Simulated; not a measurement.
# BaF2 (Frankdicksonite, Fm-3m): phonons and vibrational spectra, part 2 of 2

Aim: the vibrations of BaF2 (Frankdicksonite, Fm-3m), their spectra, and whether the structure is stable.

DFT PBE, scalar-relativistic, plane waves, PAW.

So far. Step 3 (Tight relaxation): The forces vanish by symmetry and the pressure is 0.001 GPa, within the tolerances set. The cell now holds 20.31 Å³/atom. Step 4 (Zone-centre response): Before it was imposed, the acoustic sum rule was missed by 2.4e-4 eV/Å² and the charge sum rule by 6.0e-6 e. Small misses are needed for a sound result but don't prove that mesh and cutoff are converged. The lowest optical mode is real, 164 cm⁻¹. The relaxed cell has a = 6.246 Å (conventional setting).

## Step 5: Phonons on a q mesh

Stability and thermal properties need the whole zone. Linear response on a 2×2×2 q mesh gives force constants as far as a supercell of that size would, and the tensors from the zone-centre run are typed in so that the long-range dipole term is interpolated apart.

Input file input.yaml:

```yaml
crystal:
  lattice:
    - [0.0, 3.1231927543, 3.1231927543]
    - [3.1231927543, 0.0, 3.1231927543]
    - [3.1231927543, 3.1231927543, 0.0]
  atoms:
    - { symbol: Ba, position: [0.0, 0.0, 0.0] }
    - { symbol: F, position: [0.25, 0.25, 0.25] }
    - { symbol: F, position: [0.75, 0.75, 0.75] }
kpoints:
  mp_grid: { grid: [6, 6, 6] }
hamiltonian:
  xc: pbe
scf:
  occupations: { method: fixed }
output:
  eigenvalues: true
phonons:
  method: dfpt
  qmesh: [2, 2, 2]
  temperatures: { t_max: 1000, t_step: 50 }
  qpath:
    path:
      - [[0.0, 0.0, 0.0], [0.5, 0.0, 0.5], [0.625, 0.25, 0.625]]
      - [[0.375, 0.375, 0.75], [0.0, 0.0, 0.0], [0.5, 0.5, 0.5], [0.5, 0.25, 0.75], [0.5, 0.0, 0.5]]
    npoints: 10
  non_analytic_term:
    high_frequency_dielectric_tensor: [[2.3399, 0.0, 0.0], [0.0, 2.3399, 0.0], [0.0, 0.0, 2.3399]]
    born_effective_charges:
      - { species: Ba, tensor: [[2.5889, 0.0, 0.0], [0.0, 2.5889, 0.0], [0.0, 0.0, 2.5889]] }
      - { species: F, tensor: [[-1.2945, 0.0, 0.0], [0.0, -1.2945, 0.0], [0.0, 0.0, -1.2945]] }
      - { species: F, tensor: [[-1.2945, 0.0, 0.0], [0.0, -1.2945, 0.0], [0.0, 0.0, -1.2945]] }
    source: "zone-centre run at this cell"
```

The run is started by

```sh
$ dft run input.yaml --threads 4 --pin off --max-ram 7168MiB --backend cpu --events-out ev --progress --plain --runs-dir out
```

It took 11 s on 4 threads of Arm Neoverse V1, shared host; peak memory 0.52 GiB.

Numbers from this step:

```
sum-rule residual before enforcement                    : 1.14e-5 eV/Å²
lowest frequency on the path                            : 0 cm⁻¹
highest frequency on the path or at a solved wavevector : 323.4 cm⁻¹
mean frequency                                          : 169.2 cm⁻¹
Debye temperature (second moment)                       : 339 K
logarithmic mean frequency                              : 153.6 cm⁻¹
lowest mode on the q mesh (acoustic modes at Γ apart)   : 64.83 cm⁻¹
zero-point energy per atom                              : 31.46 meV
heat capacity at 300 K                                  : 23.44 J/(mol atoms K)
vibrational entropy at 300 K                            : 33.34 J/(mol atoms K)
```

Frequencies (cm⁻¹) solved at each irreducible wavevector; negative means imaginary. Frequencies by wavevector, by row:

```
q in reciprocal lattice units  star  mode 1  mode 2  mode 3  mode 4  mode 5  mode 6  mode 7  mode 8  mode 9
                        0 0 0     1       0       0       0   163.8   163.8   163.8   229.7   229.7   229.7
                     0 0 -0.5     4    64.8    64.8   134.1   183.4   183.4   205.6   205.6   214.3   274.1
                  0 -0.5 -0.5     3    87.5    87.5   126.4   149.1     158     158   218.5   218.5   306.1
```

Interpolated from a 2×2×2 q mesh, rough between the solved points, with the LO-TO term (at Γ the limit along the path; where Γ stands inside the path, tables give the limit on arrival). The phonon branches at the labelled points (cm⁻¹):

```
    point  branch 1  branch 2  branch 3  branch 4  branch 5  branch 6  branch 7  branch 8  branch 9
        Γ         0         0         0       164       164       230       230       230       323
  halfway        64        64       105       157       157       187       226       226       315
        X        88        88       126       149       158       158       218       218       306
  halfway        86        95       128       145       159       163       218       223       300
        U        83       110       130       135       163       175       216       234       284
jump to K        83       110       130       135       163       175       216       234       284
  halfway        60        72       104       152       191       200       213       230       295
        Γ         0         0         0       164       164       230       230       230       323
  halfway        51        51        94       176       176       215       215       220       302
        L        65        65       134       183       183       206       206       214       274
  halfway        77        96       130       153       168       192       206       246       269
        W        92       120       120       130       156       194       194       256       270
  halfway        90        98       128       141       157       171       212       231       294
        X        88        88       126       149       158       158       218       218       306
```

Tetrahedra on a 18×18×18 mesh, mean over bins of 5 cm-1. Interpolated from a 2×2×2 q mesh, rough between the solved points. The phonon density of states by wavenumber; read off at these points:

```
wavenumber (cm⁻¹)  phonon density of states (1/cm⁻¹/cell)
                2                                  1.0e-5
               12                                  2.6e-4
               18                                  7.1e-4
               28                                 0.00198
               38                                 0.00419
               48                                 0.00824
               52                                  0.0116
               62                                  0.0267
               72                                  0.0466
               82                                  0.0535
               88                                  0.0495
               98                                  0.0242
              108                                  0.0226
              112                                  0.0211
              122                                  0.0331
              128                                  0.0638
              132                                  0.0497
              142                                  0.0297
              148                                  0.0249
              158                                  0.0709
              162                                  0.0715
              168                                  0.0561
              178                                  0.0485
              182                                  0.0507
              192                                  0.0419
              202                                  0.0272
              208                                  0.0633
              212                                  0.0535
              218                                  0.0504
              228                                  0.0728
              238                                  0.0292
              242                                  0.0258
              252                                 0.00695
              262                                       0
              272                                  0.0378
              278                                  0.0254
              288                                  0.0200
              298                                  0.0184
              308                                  0.0134
              312                                 0.00838
              322                                 0.00128
```

The partial phonon density of states has structure finer than the step of the table below, so its rows give means over 20 cm⁻¹, whole bins alone (the curve runs from -10 to 342 cm⁻¹). Peaks (cm⁻¹: height): Ba 85.3: 0.0514, 127.4: 0.0462; F 160.6: 0.0730, 209.4: 0.0563, 227.1: 0.0634, 271.4: 0.0325.

Phonopy on the run's constants, 15x15x15 mesh, Gaussian sigma 2.5 cm-1. Interpolated from a 2×2×2 q mesh, rough between the solved points. Table of partial phonon density of states by wavenumber; means over each step; values in 1/cm⁻¹/cell:

```
wavenumber (cm⁻¹)       Ba        F
                0   3.7e-5   9.6e-6
               20   9.4e-4   2.3e-4
               40  0.00446   8.6e-4
               60   0.0223  0.00243
               80   0.0461  0.00257
              100   0.0235  0.00130
              120   0.0281  0.00467
              140   0.0146   0.0199
              160  0.00300   0.0526
              180  0.00215   0.0456
              200   8.9e-4   0.0389
              220   7.1e-4   0.0533
              240   2.5e-4   0.0279
              260   7.0e-5  0.00714
              280   7.9e-4   0.0234
              300  0.00135   0.0157
              320   6.7e-4  0.00341
```

Harmonic thermodynamic functions per atom, from the density of states. Interpolated from a 2×2×2 q mesh, rough between the solved points. Thermodynamic functions, by row:

```
T (K)  F_vib (meV/atom)  S (J/mol-atom/K)  C_V (J/mol-atom/K)
    0             31.46                 0                   0
   50             30.98               3.2                6.81
  100             27.36             10.91               15.59
  200              8.78             24.14               21.78
  300            -21.27             33.34               23.44
  400            -59.53             40.19               24.08
  500            -104.1             45.59               24.38
  600            -153.7             50.06               24.55
  700            -207.6             53.85               24.65
  800            -265.2             57.15               24.72
  900            -325.9             60.06               24.77
 1000            -389.6             62.67                24.8
```

Harmonic mean-square displacement, third of the trace. Interpolated from a 2×2×2 q mesh, rough between the solved points. Mean square displacements, by row:

```
T (K)  Ba1 U_eq (Å²)  F2 U_eq (Å²)  F3 U_eq (Å²)
    0         0.0014       0.00475       0.00475
  100        0.00289       0.00604       0.00604
  300        0.00791        0.0132        0.0132
  600        0.01567       0.02537       0.02537
```

Symmetry leaves 3 wavevectors to solve. The lowest mode among them, the acoustic zeros apart, lies at q = (0, 0, -0.5) and is real, 64.8 cm⁻¹.

## Step 6: Outcome

```
space group after relaxation (within 0.01 Å)            : Fm-3m
volume per atom                                         : 20.3 Å³
gap on the k-mesh                                       : 6.75 eV
highest optical mode at the zone centre (no LO-TO term) : 230 cm⁻¹
top of the zone-centre spectrum with the field          : 323 cm⁻¹
lowest optical zone-centre mode                         : 164 cm⁻¹
mean high-frequency dielectric constant                 : 2.34
mean static dielectric constant                         : 9.12
largest Born charge (third of the trace)                : 2.59 e
lowest mode on the q mesh (acoustic modes at Γ apart)   : 64.8 cm⁻¹
highest frequency on the path or at a solved wavevector : 323 cm⁻¹
zero-point energy per atom                              : 31.5 meV
heat capacity at 300 K                                  : 23.4 J/(mol atoms K)
vibrational entropy at 300 K                            : 33.3 J/(mol atoms K)
Debye temperature (second moment)                       : 339 K
imaginary modes on the 2×2×2 q mesh                     : none
```

In words: The structure is a minimum as far as tested: no mode is imaginary at the 3 irreducible wavevectors of the 2×2×2 mesh, and the softest away from the acoustic zeros lies at 65 cm⁻¹. Without the field, the optical modes at Γ span 164 to 230 cm⁻¹. The highest mode in this list at Γ, 229.7 cm⁻¹, is mostly motion of F (100 % of the kinetic energy). With the macroscopic field of the longitudinal modes the top of the zone-centre spectrum lies at 323 cm⁻¹, against 230 cm⁻¹ without it. Lattice motion raises the mean dielectric constant from 2.340 to 9.116. The strongest infrared line is at 164 cm⁻¹. The q mesh stands for a supercell only 8.8 Å across, so branches between the solved wavevectors are rough. The program warns that the interpolation holds no quadrupole term, so branches close to Γ can be off in this crystal. Spin-orbit coupling is left out, which can matter for the heavy elements here. These are harmonic frequencies at zero temperature: anharmonic shifts, linewidths and thermal expansion are left out.

[Logs are printed without paths, hosts, clocks, repeated set-up lines and the standing remarks that a program may print on its own settings, such as how far it seeks lower states.]

[Hosts, paths, dates, database ids (printed as entryN), source tags and the programs' standing remarks are cut or masked in the printed files.]
